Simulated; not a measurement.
## Vibrations at H_i in CaWO4 (I4_1/a)

Which modes are local to H_i in CaWO4 (I4_1/a), and how do they shift with mass?

Main program and level: unnamed code; plane-wave PAW DFT, PBEsol; finite-displacement force constants among the atoms nearest to a defect, the others at rest.

### Step 1. The structure

The cell holds 49 atoms: 8 Ca, 8 W, 32 O and 1 H. Cell: a = 7.386 Å, b = 7.386 Å, c = 11.255 Å, α = 90.0°, β = 90.0°, γ = 90.0°. It derives from CaWO4 (space group I4_1/a). Nearest the centre at fractional (0.250, 0.250, 0.035): H49 at 1.17 Å, O21 at 1.81 Å, O37 at 2.00 Å, O17 at 2.13 Å, O33 at 2.15 Å, O42 at 2.27 Å, O46 at 2.35 Å, W16 at 2.65 Å. The cell carries charge +1.

The cell's shortest repeat is 7.4 Å.

### Step 2. Vibrational modes, charge +1

Displacing only the atoms next to the defect is far cheaper than the whole cell and serves for modes that stay there; each atom costs up to six self-consistent solves.

The 14 atoms nearest to the defect's light atom are displaced in turn, the others stay at rest.

File phon.qp1.n14/input.yaml:

```yaml
crystal:
  lattice:
    - [5.22304128, 5.22304128, 0.0]
    - [-5.22304128, 5.22304128, 0.0]
    - [0.0, 0.0, 11.25480053]
  atoms:
    - { symbol: Ca, position: [0.24755923822, 0.24366233828, 0.74974405459] }
    - { symbol: Ca, position: [0.24931039067, 0.75609476129, 0.24703044705] }
    - { symbol: Ca, position: [0.73855533435, 0.24815664578, 0.24874339276] }
    - { symbol: Ca, position: [0.75030370799, 0.74663853984, 0.74384545508] }
    - { symbol: Ca, position: [-0.00460563745, -0.00648341636, 0.50270182238] }
    - { symbol: Ca, position: [-0.00531390416, 0.50245692913, -0.00488443659] }
    - { symbol: Ca, position: [0.50579794663, -0.02407480099, -0.01212595452] }
    - { symbol: Ca, position: [0.50191830655, 0.50160655006, 0.49952401328] }
    - { symbol: W, position: [0.21778102696, 0.25742842226, 0.26983109582] }
    - { symbol: W, position: [0.2513160273, 0.74369146234, 0.74643518477] }
    - { symbol: W, position: [0.74969122322, 0.24616003534, 0.74452331933] }
    - { symbol: W, position: [0.74780337377, 0.75012164235, 0.249654347] }
    - { symbol: W, position: [-0.00478379533, -0.00253326119, -0.00544484595] }
    - { symbol: W, position: [0.00493361597, 0.49920359381, 0.49797183716] }
    - { symbol: W, position: [0.49585041947, -0.00041814532, 0.49848196801] }
    - { symbol: W, position: [0.49506223127, 0.5031923587, -0.00686432212] }
    - { symbol: O, position: [0.03965710733, 0.19833545049, 0.90984267142] }
    - { symbol: O, position: [0.04360880843, 0.7002513903, 0.41511366013] }
    - { symbol: O, position: [0.53192361438, 0.19817999369, 0.40866825181] }
    - { symbol: O, position: [0.54549071558, 0.6980648534, 0.9030918738] }
    - { symbol: O, position: [0.43775703308, 0.28190706129, 0.93448497062] }
    - { symbol: O, position: [0.45640893562, 0.80225265116, 0.41036417604] }
    - { symbol: O, position: [0.98077951451, 0.30237825427, 0.39990838004] }
    - { symbol: O, position: [0.95003886969, 0.79644419899, 0.90949968466] }
    - { symbol: O, position: [0.19568263779, 0.04350421862, 0.341844019] }
    - { symbol: O, position: [0.21631879555, 0.54585465883, 0.8372783149] }
    - { symbol: O, position: [0.70424908851, 0.0489579442, 0.83156195309] }
    - { symbol: O, position: [0.70690049533, 0.54930024641, 0.33608160553] }
    - { symbol: O, position: [0.29071024741, 0.46057185851, 0.3411069049] }
    - { symbol: O, position: [0.28939782432, 0.94309965062, 0.83278582335] }
    - { symbol: O, position: [0.78075400519, 0.44057857258, 0.8377549011] }
    - { symbol: O, position: [0.79363805655, 0.949502986, 0.33555897595] }
    - { symbol: O, position: [0.04465693469, 0.30202684754, 0.1661857326] }
    - { symbol: O, position: [0.04976742587, 0.78406376456, 0.66174209915] }
    - { symbol: O, position: [0.54659677168, 0.29292793383, 0.66327839068] }
    - { symbol: O, position: [0.55139568472, 0.79786079795, 0.16167727197] }
    - { symbol: O, position: [0.42033569145, 0.20574256943, 0.16976198592] }
    - { symbol: O, position: [0.44979575957, 0.70694254537, 0.65828162829] }
    - { symbol: O, position: [0.95038206899, 0.20739315923, 0.65779311553] }
    - { symbol: O, position: [0.94461757812, 0.70501628031, 0.16185057687] }
    - { symbol: O, position: [0.20023277148, 0.45775949768, 0.58711139543] }
    - { symbol: O, position: [0.19311460765, 0.95668799976, 0.08147491142] }
    - { symbol: O, position: [0.68501013251, 0.45772790246, 0.08606714123] }
    - { symbol: O, position: [0.69659826015, 0.96044597538, 0.58473522999] }
    - { symbol: O, position: [0.298019525, 0.04034005346, 0.58608104781] }
    - { symbol: O, position: [0.30375192866, 0.55448103441, 0.08317823981] }
    - { symbol: O, position: [0.79948266699, 0.04759533037, 0.08309864977] }
    - { symbol: O, position: [0.80321991998, 0.53265110939, 0.58310426607] }
    - { symbol: H, position: [0.38824865597, 0.23548368533, 0.08540377992] }
  host:
    repeats: [1, 1, 1]
    atoms:
      - { symbol: Ca, position: [0.25, 0.25, 0.75] }
      - { symbol: Ca, position: [0.25, 0.75, 0.25] }
      # ... 46 more atoms of the perfect host
total_charge: 1
basis:
  ecutwfc: 420
  xc_grid: 2
hamiltonian:
  xc: pbesol
kpoints:
  mp_grid: { grid: [1, 1, 1] }
scf:
  occupations: { method: fermi_dirac, width: 0.01 }
  max_iter: 100
output: {}
checkpoint:
  read: "../qp1.relax_smeared.run"
  write: "../phon.qp1.n14.run"
  compress: false
  write_wavefunctions: false
  write_every: 100000
phonons:
  supercell: [1, 1, 1]
  displaced_sites: [2, 6, 8, 15, 16, 20, 28, 32, 36, 41, 42, 45, 46, 48]
```

On the command line:

```console
> dft run input.yaml --threads 4 --pin off --max-ram 7536MiB --backend cpu --events-out ev --progress --plain --runs-dir out
```

Numbers of over 12 decimals in the logs are rounded to 6 here.

What it wrote:

```text
[... repeated set-up lines and file paths are left out, and long positions are rounded to six places ...]
Engine: dft, x86_64-unknown-linux-gnu
Pseudopotentials: kind: paw
Pseudopotential: Ca, paw, valence charge 10, recommended cutoff 420 eV (normal), Ca.paw
Pseudopotential: W, paw, valence charge 14, recommended cutoff 420 eV (normal), W.paw
Pseudopotential: O, paw, valence charge 6, recommended cutoff 420 eV (normal), O.paw
Pseudopotential: H, paw, valence charge 1, recommended cutoff 420 eV (normal), H.paw
Functional definition: PBEsol
  exchange = pbesol_x
  correlation = pbesol_c
Crystal: 49 atoms, lattice volume = 614.066 Å³
Basis set: ecut = 420 eV, 12061 PW (Γ), exchange–correlation on 100×100×160 points (8 copies of the dense FFT grid, shifted against one another)
Bands: 241, of which v1, the nominal top of the filled ones, is band 192 counted from 1 (191 counted from 0)
Symmetry: 1 space group operations
k-points: 1
Non-local potential: Ca, projectors of the file, l = 0: 3, l = 1: 2, l = 2: 2
Non-local potential: W, projectors of the file, l = 0: 3, l = 1: 2, l = 2: 2, l = 3: 1
Non-local potential: O, projectors of the file, l = 0: 2, l = 1: 2, l = 2: 1
Non-local potential: H, projectors of the file, l = 0: 2, l = 1: 1
PAW form: soft (Blöchl's): semilocal exchange-correlation on the pseudo side does not see the compensation charge
PAW frozen core: Ca, regenerated for the run's functional, and the local potential with it (the file was generated under x = pbe(κ = 0.804, μ = 0.219515), c = pbe(β = 0.066725))
PAW frozen core: W, regenerated for the run's functional, and the local potential with it (the file was generated under x = pbe(κ = 0.804, μ = 0.219515), c = pbe(β = 0.066725))
PAW frozen core: O, regenerated for the run's functional, and the local potential with it (the file was generated under x = pbe(κ = 0.804, μ = 0.219515), c = pbe(β = 0.066725))
PAW one-centre angular grid: Ca, 110 points (default); XC on 64 Gauss nodes
PAW one-centre angular grid: W, 590 points (default); XC on 64 Gauss nodes
PAW one-centre angular grid: O, 110 points (default); XC on 64 Gauss nodes
PAW one-centre angular grid: H, 110 points (default); XC on 64 Gauss nodes
Initial density: read from a saved state, or passed on in memory by an earlier SCF of this step, an earlier step, the calling program or the single point that the run made first
Initial wavefunctions: those read from a saved state, or passed on in memory by an earlier step or the calling program
Functional: x = pbesol(κ = 0.804, μ = 0.123457), c = pbesol(β = 0.046)
iter 1 solved again at ethr=1.05e-11 eV; its pass at ethr=3.10e-3 eV (dr2=4.02e-8 eV) is discarded
SCF iter   1: F=—  HF=-114421.175859 eV  |F-HF|=—  |Δ(HF+E_count)|=         —  Δρ=2.73e-6  dr2=3.98e-8  ethr=1.05e-11  ⟨swp⟩=2.0  Hψ=673  notcnv=0
preconditioner: auto → Resta (q_TF=auto, 2.523 Å⁻¹)  ε∞=4.5  [insulator: Δε(μ)=3.329 eV  Ē_g=13.902 eV  σ=0.010 eV  W_gap=1.00  n_scr=152 (ndim 8)  ℏωp=26.1 eV  f_vac=0.036  D(μ)=0.00/eV (n_scr^D=0)  ε∞_Penn≈4.5]
SCF iter   2: F=—  HF=-114421.175859 eV  |F-HF|=—  |Δ(HF+E_count)|=   1.99e-9  Δρ=1.19e-6  dr2=9.86e-9  ethr=1.04e-11  ⟨swp⟩=3.0  Hψ=391  notcnv=0
SCF iter   3: F=—  HF=-114421.175859 eV  |F-HF|=—  |Δ(HF+E_count)|=  8.88e-10  Δρ=7.06e-7  dr2=3.97e-9  ethr=2.57e-12  ⟨swp⟩=2.0  Hψ=325  notcnv=0
SCF iter   4: F=—  HF=-114421.175859 eV  |F-HF|=—  |Δ(HF+E_count)|=   1.76e-9  Δρ=6.55e-7  dr2=2.53e-9  ethr=1.03e-12  ⟨swp⟩=2.0  Hψ=391  notcnv=0
SCF iter   5: F=—  HF=-114421.175859 eV  |F-HF|=—  |Δ(HF+E_count)|=  7.28e-11  Δρ=1.18e-7  dr2=8.47e-11  ethr=1.00e-12  ⟨swp⟩=2.0  Hψ=390  notcnv=0
SCF iter   6: F=-114421.175859 eV  HF=-114421.175859 eV  |F-HF|=0.00e0  |Δ(HF+E_count)|=  2.91e-11  Δρ=4.86e-8  dr2=1.41e-11  ethr=1.00e-12  ⟨swp⟩=5.0  Hψ=812  notcnv=0
SCF 1 converged in 6 iterations: F = -114421.175859 eV  dr2 = 1.41e-11
[...]
SCF 10 converged in 9 iterations: F = -114421.175826 eV  dr2 = 4.21e-12
[...]
SCF 11 converged in 6 iterations: F = -114421.175823 eV  dr2 = 1.65e-12
[...]
SCF 12 converged in 10 iterations: F = -114421.175796 eV  dr2 = 2.53e-12
[...]
SCF 13 converged in 6 iterations: F = -114421.175789 eV  dr2 = 2.83e-12
[...]
SCF 14 converged in 10 iterations: F = -114421.175797 eV  dr2 = 1.80e-12
[...]
SCF 81 converged in 6 iterations: F = -114421.175797 eV  dr2 = 2.91e-12
[...]
SCF 82 converged in 9 iterations: F = -114421.175822 eV  dr2 = 4.66e-12
[...]
SCF 83 converged in 6 iterations: F = -114421.175825 eV  dr2 = 1.57e-12
[...]
SCF 84 converged in 9 iterations: F = -114421.175813 eV  dr2 = 5.55e-12
[...]
SCF 85 converged in 6 iterations: F = -114421.175809 eV  dr2 = 1.92e-12
SCF converged after 6 iterations
Free energy (F): -114421.175859 eV
Harris-Foulkes:  -114421.175859 eV  (|F-HF|=0.00e0)
Internal energy: -114421.175859 eV  (E = F + TS)
E sigma→0 (E₀):  -114421.175859 eV
Fermi energy:    9.164214 eV
--- Per-component energies (eV) ---
  E_band       = -3124.288228
  E_kinetic    = 11392.927394
  E_local      = -25258.419222  (includes V_loc(G=0)·N_el)
  E_nonlocal   = 2077.909225
  E_hartree    = 8788.266694
  E_xc         = -5527.416356
  E_vxc        = -6245.367733  (∫ρ·V_xc dr)
  E_paw        = -79051.396877  (= ΣΔE_a)
  E_vpaw       = -2667.947868  (= ΣTr[D̂ρ^β])
  E_aug_tail   = 0.076657  (compensation charges beyond the density's cutoff)
  E_ewald      = -26846.977278
  E_core_change = 3.853905  (= ΣΔE_core)
  E_smearing   = -0.000000  (= −TS)
  E_closure    = 0.000000  (closes the sum)
  E_deformation_potential = 17.190615  (in the stress; not in F)
  Σ components = -114421.175859   (vs F -114421.175859, Δ=0.00e0)
--- Forces (eV/Å), atoms counted from 1 ---
  atom   1  Ca    -0.00063006     0.00029579    -0.00011510
  atom   2  Ca    -0.00017169     0.00003034     0.00088548
  [... 6 atoms left out ...]
  atom   9  W     -0.00272869     0.00095995     0.00248103
  [... 3 atoms left out ...]
  atom  13  W      0.00062067    -0.00135419    -0.00396075
  [... 2 atoms left out ...]
  atom  16  W      0.00126550     0.00490032    -0.00395296
  atom  17  O      0.00004759    -0.00083355     0.00102814
  [... 3 atoms left out ...]
  atom  21  O     -0.00033551     0.00053886     0.00152852
  [... 11 atoms left out ...]
  atom  33  O      0.00201584     0.00056651     0.00124353
  [... 3 atoms left out ...]
  atom  37  O     -0.00100557    -0.00022868    -0.00654985
  [... 4 atoms left out ...]
  atom  42  O      0.00108292     0.00182623     0.00100228
  [... 3 atoms left out ...]
  atom  46  O     -0.00296904    -0.00199289     0.00184094
  [... 2 atoms left out ...]
  atom  49  H      0.00039715     0.00061634     0.00320984
  max |Σ_I F_I| component: 3.91e-7 eV/Å
--- Band table (eV) ---
  k-point 0: bands = ["-66.5948", "-66.1842", "-66.1229", "-66.0250", [... 233 left out ...] "15.1948", "15.2288", "15.2770", "15.3002"]
--- Phonons: 84 displaced members + reference (amplitude 0.0025 Å, Σ member SCF iterations 667) ---
  symmetry images taken by strict's conditions (phonons.symmetry_images: auto; settled by no image being taken that strict refuses)
  force constants formed among 14 of 49 sites (Ca 2, Ca 6, W 8, W 15, O 16, O 20, O 28, O 32, O 36, O 41, O 42, O 45, O 46, H 48); the other 35 at rest. The modes move the named sites alone.
  the frequencies, the zero-point energy and the sums are of the block with the acoustic sum rule laid on its rows. Row sums over every site: 3.5e-4 eV/Å² at the most
  transpose residual: 5.3e-4 eV/Å²
  largest component of a force at the reference: 6.5e-3 eV/Å on a named site, 4.2e-3 eV/Å on a site at rest
  frequencies among the named sites at Γ of the cell (cm⁻¹): 71.48 89.16 94.81 105.24 171.06 177.77 181.28 190.89 193.94 202.28 207.86 213.88 224.04 227.43 245.68 248.89 256.93 261.56 271.98 282.34 291.33 311.46 319.93 334.42 340.07 359.21 362.81 375.13 [...]
  unstable modes among the named sites: 0
  frequencies as built, with no sum rule (cm⁻¹): 71.48 89.15 94.81 105.24 171.05 177.77 181.28 190.89 193.94 202.28 207.86 213.87 224.04 227.42 245.68 248.88 256.92 261.55 271.98 282.34 291.33 311.46 319.93 334.42 340.07 359.21 362.81 375.13 378.69 392.04 [...]
  zero-point energy: 1.213640 eV/cell   skipped modes (ω ≤ 0): 0
  not written: the harmonic force-constant file, the file of eigenvectors (these modes' are written with the force constants), the density of states and the dispersion, which are of every site
```

Wall time 3.1 min (4 threads of Intel Xeon Platinum 8488C (Sapphire Rapids), shared host); peak memory 0.89 GiB.

Reading the cycles: dr2 is the Hartree energy of the density residual (eV), the measure of convergence; HF is the Harris–Foulkes estimate of the energy, which meets the free energy F at convergence.

Frequencies (cm⁻¹): 71, 89, 95, 105, 171, 178, 181, 191, 194, 202, 208, 214, 224, 227, 246, 249, 257, 262, 272, 282, 291, 311, 320, 334, 340, 359, 363, 375, 379, 392, 650, 742, 752, 782, 807, 833, 851, 867, 889, 894, 1034, 3092.

The highest modes, neighbours within 0.3 cm⁻¹ together, with the atoms that hold the largest share of the mass-weighted motion:

| mode (cm⁻¹) | modes | mostly on | share |
| --- | --- | --- | --- |
| 3092 | 1 | H49 | 0.94 |
| 1034 | 1 | H49 | 0.94 |
| 894 | 1 | 4 O atoms | 0.91 |
| 889 | 1 | 4 O atoms | 0.81 |
| 867 | 1 | 4 O atoms | 0.91 |
| 851 | 1 | H49 | 0.62 |
| 833 | 1 | 4 O atoms | 0.77 |
| 807 | 1 | 4 O atoms | 0.84 |
| 782 | 1 | 5 O atoms | 0.88 |
| 752 | 1 | 3 O atoms | 0.89 |
| 742 | 1 | 3 O atoms | 0.93 |
| 650 | 1 | O37 | 0.87 |

Displacements in the mode at 3092 cm⁻¹, the longest set to 1:

| atom | x | y | z |
| --- | --- | --- | --- |
| H49 | 0.33 | 0.02 | 0.94 |
| O37 | -0.02 | 0.00 | -0.06 |

The same force constants with one atom's mass changed (harmonic; one of equivalent atoms and modes; a selection: the three modes with most weight on each atom were tried, and rows pass where the shift fits the atom's share). 0.113 u is the muon, whose zero-point motion makes the harmonic value poor.

| atom | mass (u) | new mass (u) | mode (cm⁻¹) | with the new mass (cm⁻¹) | old over new |
| --- | --- | --- | --- | --- | --- |
| H49 | 1.008 | 0.113 | 3092 | 8963 | 0.345 |
| H49 | 1.008 | 0.113 | 1034 | 3028 | 0.342 |
| H49 | 1.008 | 2.014 | 3092 | 2256 | 1.371 |
| H49 | 1.008 | 3.016 | 3092 | 1898 | 1.629 |
| O21 | 15.999 | 17.999 | 782 | 763 | 1.025 |
| O37 | 15.999 | 17.999 | 650 | 618 | 1.052 |
| O21 | 15.999 | 17.999 | 375 | 371 | 1.010 |

### Step 3. Fewer atoms displaced

How many atoms must move for the mode to settle, and what does each cost?

The input phon.qp1.n1/input.yaml has the atoms of phon.qp1.n14/input.yaml; these sections differ:

```yaml
checkpoint:
  read: "../qp1.relax_smeared.run"
  write: "../phon.qp1.n1.run"
  compress: false
  write_wavefunctions: false
  write_every: 100000
phonons:
  supercell: [1, 1, 1]
  displaced_sites: [48]
```

What it wrote:

```text
[...]
Crystal: 49 atoms, lattice volume = 614.066 Å³
Basis set: ecut = 420 eV, 12061 PW (Γ), exchange–correlation on 100×100×160 points (8 copies of the dense FFT grid, shifted against one another)
Bands: 241, of which v1, the nominal top of the filled ones, is band 192 counted from 1 (191 counted from 0)
[... 1 set-up line as in the run before ...]
k-points: 1
[...]
--- Band table (eV) ---
[...]
force constants formed among 1 of 49 sites (H 48); the other 48 at rest. The modes move the named sites alone.
[...]
transpose residual: 4.4e-4 eV/Å²
[...]
frequencies among the named sites at Γ of the cell (cm⁻¹): 828.98 1014.21 2995.37
  unstable modes among the named sites: 0
  frequencies as built, with no sum rule (cm⁻¹): 828.99 1014.21 2995.37
  zero-point energy: 0.299952 eV/cell   skipped modes (ω ≤ 0): 0
[...]
[key lines of the parts left out:]
SCF converged after 6 iterations
Free energy (F): -114421.175859 eV
Fermi energy:    9.164214 eV
```

Run time: 15 s. Hardware: 4 threads; peak memory 0.87 GiB.

The three highest modes against the number of displaced atoms:

| atoms | modes (cm⁻¹) | time |
| --- | --- | --- |
| 1 | 2995, 1014, 829 | 15 s |
| 2 | 3091, 1021, 840 | 29 s |
| 4 | 3092, 1028, 846 | 55 s |
| 8 | 3092, 1034, 866 | 1.8 min |
| 14 | 3092, 1034, 894 | 3.1 min |

### Step 4. What came out

```json
{
 "atoms displaced": "14",
 "highest modes": "3092, 1034, 894, 889 cm⁻¹",
 "highest mode lies on": "H49, share 0.94"
}
```

In words: The highest mode among the displaced atoms lies at 3092 cm⁻¹, with a share of 0.94 on H49. More than 3 % above the host's highest zone-centre mode (906 cm⁻¹, from a linear-response run of the host's unit cell, which may be at another functional or a lower cutoff, so it is good to some per cent) lie 3092 cm⁻¹ (H49), 1034 cm⁻¹ (H49). A mode above the host's spectrum can't spread into the crystal, and holding atoms can only lower the highest mode, so that one is local unless the host has higher modes off the zone centre. In the relaxed cell the nearest neighbours of H49 are O37 at 1.00 Å, O21 at 1.77 Å and W16 at 2.37 Å. Deuterium moves the 3092 cm⁻¹ mode to 2256 cm⁻¹, a ratio of 1.371 against √2 = 1.414 for a hydrogen on a fixed wall. These values are harmonic: anharmonicity lowers a free stretch of hydrogen by some per cent, and for hydrogen in a short hydrogen bond or a bridge it is much larger. The highest mode is within 1 % of its last value from 2 atoms on, at 29 s against 3.1 min. Limits: harmonic modes at zero temperature, the far atoms held, one cell of 49 atoms sampled at the zone centre, and PBEsol's own bond lengths, which move frequencies by a few per cent.

[Logs are printed without paths, hosts, clocks, repeated set-up lines and the standing remarks that a program may print on its own settings, such as how far it seeks lower states.]

[Hosts, paths, dates, database ids (printed as entryN), source tags and the programs' standing remarks are cut or masked in the printed files.]

[For some hosts the program warned that the k-mesh of the response run may be too coarse for force constants and the static dielectric constant; such warnings are not shown here.]
